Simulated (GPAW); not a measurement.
# Bands by layer and vacuum level of monolayer T-TaS2, part 2 of 4

Aim: the bands that angle-resolved photoemission would see on monolayer T-TaS2, and the vacuum level. The plain 1×1 cell leaves out the charge-density wave that the real sheet forms. Spin–orbit coupling is left out of the bands unless a step names it.

GPAW 26.7.0; DFT, PBEsol, PAW datasets of GPAW, plane waves, scalar-relativistic.

So far: The structure; The crystal that the slab is cut from.

## Step 3: Relaxation

System of this step: TaS2. The cell holds 3 atoms: 2 S and 1 Ta. Cell: a = 3.360 Å, b = 3.360 Å, c = 18.047 Å, α = 90.0°, β = 90.0°, γ = 120.0°. It derives from TaS2. How the cell was made: sheets cut from a layered crystal; 1 sheet. Regions: L1, 1 atom (1 S); L2, 1 atom (1 Ta); L3, 1 atom (1 S). Vacuum lies along c.

Levels and vacuum steps follow bond lengths, so the atoms are relaxed first.

File run.py:

```python
import json
import numpy as np
from ase import Atoms
from ase.parallel import paropen
from gpaw import GPAW, PW, FermiDirac, Mixer, MixerDif, setup_paths
from ase.constraints import FixAtoms
from ase.optimize import BFGS

setup_paths.insert(0, '.')
atoms = Atoms(['S', 'Ta', 'S'],
              cell=[[3.359825, 0.0, 0.0], [-1.679912, 2.909693, 0.0], [0.0, 0.0, 18.047246]],
              scaled_positions=[[0.666667, 0.333333, 0.584424], [0.0, 0.0, 0.499955], [0.333333, 0.666667, 0.415576]],
              pbc=(True, True, True),
              magmoms=[0.0, -0.6, 0.0])
params = dict(mode=PW(420),
              xc='PBEsol',
              kpts={'size': (12, 12, 1), 'gamma': True},
              occupations=FermiDirac(0.05),
              nbands=-8,
              maxiter=200,
              txt='gs.txt',
              mixer=MixerDif(0.05, 8, 80))
atoms.calc = calc = GPAW(**params)
opt = BFGS(atoms, trajectory='relax.traj', logfile='relax.log')
done = opt.run(fmax=0.03, steps=45)
atoms.get_potential_energy()
ef = calc.get_fermi_level()
nk, ns = len(calc.get_ibz_k_points()), calc.get_number_of_spins()
out = dict(free=atoms.get_potential_energy(force_consistent=True), ef=ef, nel=calc.get_number_of_electrons(), cell=atoms.cell[:], frac=atoms.get_scaled_positions(wrap=False),
           eig=[[calc.get_eigenvalues(k, s) for k in range(nk)] for s in range(ns)], forces=atoms.get_forces(apply_constraint=False), moments=atoms.get_magnetic_moments(), done=bool(done))
out['v'] = calc.get_electrostatic_potential().mean(axis=(0, 1))
with paropen('out.json', 'w') as f:
    json.dump(out, f, default=lambda a: a.tolist())
```

The run is started by

```bash
gpaw-setup -f PBEsol S > setup.log
gpaw-setup -f PBEsol Ta > setup.log
OMP_NUM_THREADS=1 mpirun -n 4 gpaw python run.py > run.log
```

Numbers of over 12 decimals in the logs are rounded to 6 here.

What it wrote:

```text
__  _  _
 | _ |_)|_||  |
 |__||  | ||/\| - 26.7.0

units:  Angstrom and eV
cores:  4
OpenMP: True

Versions:

Paths:

Git-hashes:

OMP_NUM_THREADS: 1

Environment variables:
  GPAW_CPUPY:          False
  GPAW_DEBUG:          False
  GPAW_MPI_BACKEND:    cgpaw
  GPAW_MPI_OPTIONS:    None
  GPAW_NO_C_EXTENSION: False
  GPAW_NO_GPU_MPI:     False
  GPAW_TRACE:          False
  GPAW_USE_GPUS:       False

Input parameters:
  mode=PW(ecut=420.0),
  kpts=MonkhorstPack(size=(12, 12, 1), gamma=True),
  maxiter=200,
  mixer=Pulay(name='pulay', nmaxold=8, beta=0.05, weight=80, sigma=0.015, g_ss=None),
  nbands=-8,
  occupations=Occupations(name='fermi-dirac', width=0.05, fixmagmom=False),
  xc=XC(name='PBEsol')

Diagonalizing LCAO Hamiltonian
Converting LCAO to pw mode

            S

       Ta
         S

Atoms  # Å, Bohr magnetons
|   | symbol |         x |        y |         z |    initial magnetic moments |
|---|--------|-----------|----------|-----------|-----------------------------|
| 0 |      S |  1.679914 | 0.969897 | 10.547244 | ( 0.0000,  0.0000,  0.0000) |
| 1 |     Ta |  0.000000 | 0.000000 |  9.022811 | ( 0.0000,  0.0000, -0.6000) |
| 2 |      S | -0.000001 | 1.939796 |  7.500002 | ( 0.0000,  0.0000,  0.0000) |

Unit cell  # Å
| periodic |         x |        y |         z |   lengths |     angles |
|----------|-----------|----------|-----------|-----------|------------|
|      yes |  3.359825 | 0.000000 |  0.000000 |  3.359825 |  90.000000 |
|      yes | -1.679912 | 2.909693 |  0.000000 |  3.359824 |  90.000000 |
|      yes |  0.000000 | 0.000000 | 18.047246 | 18.047246 | 119.999999 |

Number of symmetries: 1
Symmetry operations  # r_c * U_cc + t_c -> r_c
|   | kind |            matrix            |
|---|------|------------------------------|
| 0 |  E   |  1, 0, 0,  0, 1, 0,  0, 0, 1 |

BZ-sampling:
  Number of BZ points: 144
  Number of IBZ points: 74

  Monkhorst-Pack size: [12, 12, 1]
  Monkhorst-Pack shift: [0.041667, 0.041667, 0.0]

K-points  # in reciprocal-cell coordinates
|     |                                coordinates |     weight |
|-----|--------------------------------------------|------------|
|   0 | ( -0.00000000,  -0.00000000,   0.00000000) | 0.00694444 |
|   1 | ( -0.00000000,   0.08333333,   0.00000000) | 0.01388889 |
|   2 | ( -0.00000000,   0.16666667,   0.00000000) | 0.01388889 |
|   3 | ( -0.00000000,   0.25000000,   0.00000000) | 0.01388889 |
|   4 | ( -0.00000000,   0.33333333,   0.00000000) | 0.01388889 |
|   5 | ( -0.00000000,   0.41666667,   0.00000000) | 0.01388889 |
|   6 | ( -0.00000000,   0.50000000,   0.00000000) | 0.00694444 |
|   7 | (  0.08333333,  -0.41666667,   0.00000000) | 0.01388889 |
|   8 | (  0.08333333,  -0.33333333,   0.00000000) | 0.01388889 |
|   9 | (  0.08333333,  -0.25000000,   0.00000000) | 0.01388889 |
| ... |                                            |            |
|  73 | (  0.50000000,   0.50000000,   0.00000000) | 0.00694444 |

Plane wave coefficients: 3517
Cutoff: 420.0 eV

Spin-components: 2 (collinear spins)
Bands:           21
Projectors:      16
Spin-degeneracy: 1
Datatype:        complex128

  Storage: CPU
  Wave functions: 174_893_376 bytes (43_723_344 per core)
  Projectors: 95_774_944 bytes (23_943_736 per core)

Parallelization:
  kpt:    4
  domain: 1
  band:   1

Density:
  Valence electrons: 25.0
  Components: 2
  Grid points: [16 16 90]
  Charge: 0.0  # |e|

Potential:
  Grid points: [16 16 90]

species:
  S:
    name:    Sulfur
    Z:       16.0
    valence: 6
    core:    10
    charge:  0.0  # [|e|]
    compensation charges:
      type: gauss
      rc: 0.24  # [Å]
      lmax: 2
    cutoffs:
      filter: 1.77  # [Å]
      core: 1.66  # [Å]
    projectors
    | kind |    occ | energy [eV] | rcut [Å] |
    |------|--------|-------------|----------|
    |   3s |  2.000 |     -17.192 |    0.974 |
    |   3p |  4.000 |      -6.978 |    0.979 |
    |    s |        |      10.020 |    0.974 |
    |    p |        |      20.234 |    0.979 |
    |    d |        |       0.000 |    0.900 |

    Using partial waves for S as LCAO basis

  Ta:
    name:    Tantalum
    Z:       73.0
    valence: 13
    core:    60
    charge:  0.0  # [|e|]
    compensation charges:
      type: gauss
      rc: 0.42  # [Å]
      lmax: 2
    cutoffs:
      filter: 2.36  # [Å]
      core: 3.45  # [Å]
    projectors
    | kind |    occ | energy [eV] | rcut [Å] |
    |------|--------|-------------|----------|
    |   5s |  2.000 |     -72.818 |    1.365 |
    |   6s |  2.000 |      -5.457 |    1.365 |
    |   5p |  6.000 |     -39.444 |    1.349 |
    |   6p |  0.000 |      -1.369 |    1.349 |
    |   5d |  3.000 |      -3.632 |    1.307 |
    |    d |        |      23.579 |    1.307 |

    Using partial waves for Ta as LCAO basis

Reference energy: -445726.538969  # eV

eigensolver:
  PPCG
  Converge bands: occupied
  niter=2

density mixing:
  Pulay-Mixer
  Linear mixing parameters: 0.05
  Old densities: 8
  Fourier metric: weight=80, sigma=0.015

occupation numbers:
  Fermi-Dirac:
    width: 0.0500  # eV

poisson solver:
  ecut: 3360.0  # eV

xc functional:
  name: PBEsol with 2 nearest neighbor stencil

Initialization done in: 1.826 s

convergence criteria:
- Maximum [total energy] change in last 3 cyles: 0.0005 eV / valence electron
- Maximum integral of absolute [dens]ity change: 0.0001 electrons / valence electron
- Maximum integral of absolute [eigenst]ate change: 4e-08 eV^2 / valence electron
maximum number of iterations: 200

SCF iterations
|iter     |     time |      energy | eigst |  dens |  magmom |
|---------|----------|-------------|-------|-------|---------|
|iter:   1|       0s |  -22.985474 | +0.23 |       |  -0.5989|
|iter:   2|       4s |  -22.908854 | -1.22 | -1.03 |  -0.5781|
|iter:   3|       8s |  -22.558460 | -1.52 | -1.08 |  -0.4698|
|iter:   4|      12s |  -22.525993 | -2.53 | -1.30 |  -0.4333|
|iter:   5|      15s |  -22.500051 | -2.02 | -1.36 |  -0.2990|
|iter:   6|      19s |  -22.503607 | -2.79 | -1.62 |  -0.1717|
|iter:   7|      23s |  -22.502118c| -3.17 | -1.96 |  -0.1305|
|iter:   8|      27s |  -22.502031c| -4.34 | -2.28 |  -0.1230|
|iter:   9|      31s |  -22.502617c| -4.75 | -2.33 |  -0.0982|
|iter:  10|      34s |  -22.503042c| -4.54 | -2.46 |  -0.0667|
|iter:  11|      38s |  -22.503041c| -5.49 | -2.71 |  -0.0667|
|iter:  12|      42s |  -22.503080c| -6.17 | -2.71 |  -0.0643|
|iter:  13|      46s |  -22.503491c| -4.81 | -2.74 |  -0.0240|
|iter:  14|      50s |  -22.503499c| -6.08 | -3.13 |  -0.0227|
|iter:  15|      54s |  -22.503549c| -5.73 | -3.15 |  -0.0117|
[...]
|------------|---------------|-----------|---------------|-----------|
[...]
|        ... |               |           |               |           |
[...]
No gap
No difference between direct/indirect transitions

Forces  # eV/Ang
|        x |        y |        z |
|----------|----------|----------|
| -0.00001 |  0.00000 | -0.05213 |  # S    0
|  0.00000 | -0.00000 |  0.00955 |  # Ta   1
|  0.00001 | -0.00000 |  0.04288 |  # S    2

Force computation time: 0.276  # s

            S

       Ta
         S

Atoms  # Å, Bohr magnetons
|   | symbol |         x |         y |         z |    initial magnetic moments |
|---|--------|-----------|-----------|-----------|-----------------------------|
| 0 |      S |  1.679913 |  0.969897 | 10.540153 | ( 0.0000,  0.0000,  0.0000) |
| 1 |     Ta |  0.000000 | -0.000000 |  9.024324 | ( 0.0000,  0.0000, -0.0001) |
| 2 |      S | -0.000000 |  1.939796 |  7.505602 | ( 0.0000,  0.0000,  0.0000) |

Unit cell  # Å
| periodic |         x |        y |         z |   lengths |     angles |
|----------|-----------|----------|-----------|-----------|------------|
|      yes |  3.359825 | 0.000000 |  0.000000 |  3.359825 |  90.000000 |
|      yes | -1.679912 | 2.909693 |  0.000000 |  3.359824 |  90.000000 |
|      yes |  0.000000 | 0.000000 | 18.047246 | 18.047246 | 119.999999 |

Initialization done in: 0.681 s

convergence criteria:
- Maximum [total energy] change in last 3 cyles: 0.0005 eV / valence electron
- Maximum integral of absolute [dens]ity change: 0.0001 electrons / valence electron
- Maximum integral of absolute [eigenst]ate change: 4e-08 eV^2 / valence electron
maximum number of iterations: 200

SCF iterations
|iter     |     time |      energy | eigst |  dens |  magmom |
|---------|----------|-------------|-------|-------|---------|
|iter:   1|      99s |  -22.506439c| -3.41 |       |  -0.0001|
|iter:   2|     102s |  -22.505650c| -5.10 | -2.62 |  -0.0001|
|iter:   3|     106s |  -22.504383c| -4.16 | -2.73 |  -0.0001|
[...]
|iter:   8|     124s |  -22.503595c| -6.62 | -3.91 |  -0.0000|
|iter:   9|     128s |  -22.503591c| -6.72 | -3.82 |  -0.0000|
|iter:  10|     129s |  -22.503591c| -7.50c| -4.56c|  -0.0000|

Converged in 10 steps
SCF loop duration: 33.934 s (3.393 s/step)
Energy contributions relative to reference atoms: (reference = -445726.538969)

Energy contributions:
  Kinetic:          17.529910
  Coulomb:         -19.905886
  Zero:             -0.161365
  External:          0.000000
  Xc:              -19.959641
  Entropy:          -0.013219
  Spinorbit:         0.000000
  ----------------------------
  Free energy:     -22.510200
  Extrapolated:    -22.503591

dipole moment: (-18.127095, 10.465636, 0.000144)  # |e|*Ang

Total magnetic moment: (0.000000, 0.000000, -0.000016)

Local magnetic moments
|        x |        y |         z |
|----------|----------|-----------|
| 0.000000 | 0.000000 |  0.000001 |  # S    0
| 0.000000 | 0.000000 | -0.000014 |  # Ta   1
| 0.000000 | 0.000000 |  0.000001 |  # S    2

Fermi level: -0.862
Eigenvalues  # (at kpt = [-0.000, -0.000, 0.000])
| band index |      eig [eV] | occ [0-1] |      eig [eV] | occ [0-1] |
|------------|---------------|-----------|---------------|-----------|
[...]
|        ... |               |           |               |           |
[...]
No gap
No difference between direct/indirect transitions

Forces  # eV/Ang
|        x |        y |        z |
|----------|----------|----------|
| -0.00000 |  0.00000 |  0.06105 |  # S    0
|  0.00000 | -0.00000 | -0.03482 |  # Ta   1
|  0.00000 | -0.00000 | -0.02723 |  # S    2

Force computation time: 0.268  # s

            S

       Ta
         S

Atoms  # Å, Bohr magnetons
|   | symbol |         x |         y |         z |    initial magnetic moments |
|---|--------|-----------|-----------|-----------|-----------------------------|
| 0 |      S |  1.679914 |  0.969897 | 10.543294 | ( 0.0000,  0.0000,  0.0000) |
| 1 |     Ta |  0.000000 | -0.000000 |  9.023551 | ( 0.0000,  0.0000, -0.0000) |
| 2 |      S | -0.000001 |  1.939796 |  7.503214 | ( 0.0000,  0.0000,  0.0000) |

Unit cell  # Å
| periodic |         x |        y |         z |   lengths |     angles |
|----------|-----------|----------|-----------|-----------|------------|
|      yes |  3.359825 | 0.000000 |  0.000000 |  3.359825 |  90.000000 |
|      yes | -1.679912 | 2.909693 |  0.000000 |  3.359824 |  90.000000 |
|      yes |  0.000000 | 0.000000 | 18.047246 | 18.047246 | 119.999999 |

Initialization done in: 0.655 s

convergence criteria:
- Maximum [total energy] change in last 3 cyles: 0.0005 eV / valence electron
- Maximum integral of absolute [dens]ity change: 0.0001 electrons / valence electron
- Maximum integral of absolute [eigenst]ate change: 4e-08 eV^2 / valence electron
maximum number of iterations: 200

SCF iterations
|iter     |     time |      energy | eigst |  dens |  magmom |
|---------|----------|-------------|-------|-------|---------|
|iter:   1|     133s |  -22.504494c| -4.00 |       |  -0.0000|
|iter:   2|     137s |  -22.504273c| -5.63 | -2.90 |  -0.0000|
|iter:   3|     141s |  -22.503945c| -4.79 | -3.02 |  -0.0000|
|iter:   4|     144s |  -22.503844c| -5.42 | -3.29 |  -0.0000|
|iter:   5|     148s |  -22.503779c| -5.32 | -3.52 |  -0.0000|
|iter:   6|     151s |  -22.503768c| -6.21 | -3.53 |  -0.0000|
|iter:   7|     155s |  -22.503752c| -6.19 | -3.68 |  -0.0000|
|iter:   8|     159s |  -22.503752c| -6.93 | -4.21c|  -0.0000|
|iter:   9|     162s |  -22.503752c| -7.22 | -4.13c|  -0.0000|
|iter:  10|     164s |  -22.503752c| -8.12c| -4.87c|  -0.0000|

Converged in 10 steps
SCF loop duration: 33.620 s (3.362 s/step)
Energy contributions relative to reference atoms: (reference = -445726.538969)

Energy contributions:
  Kinetic:          17.106371
  Coulomb:         -19.548825
  Zero:             -0.160912
  External:          0.000000
  Xc:              -19.893775
  Entropy:          -0.013222
  Spinorbit:         0.000000
  ----------------------------
  Free energy:     -22.510363
  Extrapolated:    -22.503752

dipole moment: (-18.126968, 10.465626, 0.000155)  # |e|*Ang

Total magnetic moment: (0.000000, 0.000000, -0.000002)

Local magnetic moments
|        x |        y |         z |
|----------|----------|-----------|
| 0.000000 | 0.000000 |  0.000000 |  # S    0
| 0.000000 | 0.000000 | -0.000002 |  # Ta   1
| 0.000000 | 0.000000 |  0.000000 |  # S    2

Fermi level: -0.863
Eigenvalues  # (at kpt = [-0.000, -0.000, 0.000])
| band index |      eig [eV] | occ [0-1] |      eig [eV] | occ [0-1] |
|------------|---------------|-----------|---------------|-----------|
[...]
|        ... |               |           |               |           |
[...]
|         13 |        -0.805 |     0.238 |        -0.805 |     0.238 |
|         14 |        -0.457 |     0.000 |        -0.457 |     0.000 |
|         15 |         3.179 |     0.000 |         3.179 |     0.000 |
|         16 |         3.179 |     0.000 |         3.179 |     0.000 |
|         17 |         3.575 |     0.000 |         3.575 |     0.000 |
|         18 |         3.926 |     0.000 |         3.926 |     0.000 |
|         19 |         4.517 |     0.000 |         4.517 |     0.000 |
|         20 |         4.583 |     0.000 |         4.583 |     0.000 |

No gap
No difference between direct/indirect transitions

Forces  # eV/Ang
|        x |        y |        z |
|----------|----------|----------|
| -0.00001 |  0.00000 |  0.00871 |  # S    0
|  0.00000 | -0.00000 | -0.00736 |  # Ta   1
|  0.00001 | -0.00000 | -0.00098 |  # S    2

Force computation time: 0.276  # s

timing:  # [seconds]
  Total:  169.809  # ━━━━━━━━━━━━━━━━━━━━━━━━━━━━━━━━━━━━━━━━━━━━━━━━━━━━━━━━
  Init:     1.392  # ╸
  SCF:    164.494  # ━━━━━━━━━━━━━━━━━━━━━━━━━━━━━━━━━━━━━━━━━━━━━━━━━━━━━━
  Forces:   1.108  # ╸
  Move:     2.019  # ╸

Max RSS: 270.066  # MiB
```

Wall time 2.9 min (4 MPI ranks of Arm Neoverse V1, shared host).

Hardly anything moved in the relaxation; the energy changed by under 0.2 meV an atom.

This step gave:

```yaml
free_energy: -22.51 eV
fermi_energy: -0.8631 eV
work_function_upper_face: 5.084 eV
work_function_lower_face: 5.084 eV
```

(Part 2 of 4 ends here.)

[Logs are printed without paths, hosts, clocks, repeated set-up lines and the standing remarks that a program may print on its own settings, such as how far it seeks lower states.]

[Hosts, paths, dates, database ids (printed as entryN), source tags and the programs' standing remarks are cut or masked in the printed files.]

[Maps of the electrostatic potential energy from the unnamed code leave out the sawtooth potential of an applied field or a dipole correction, so their vacuum need not be flat; work functions include it.]
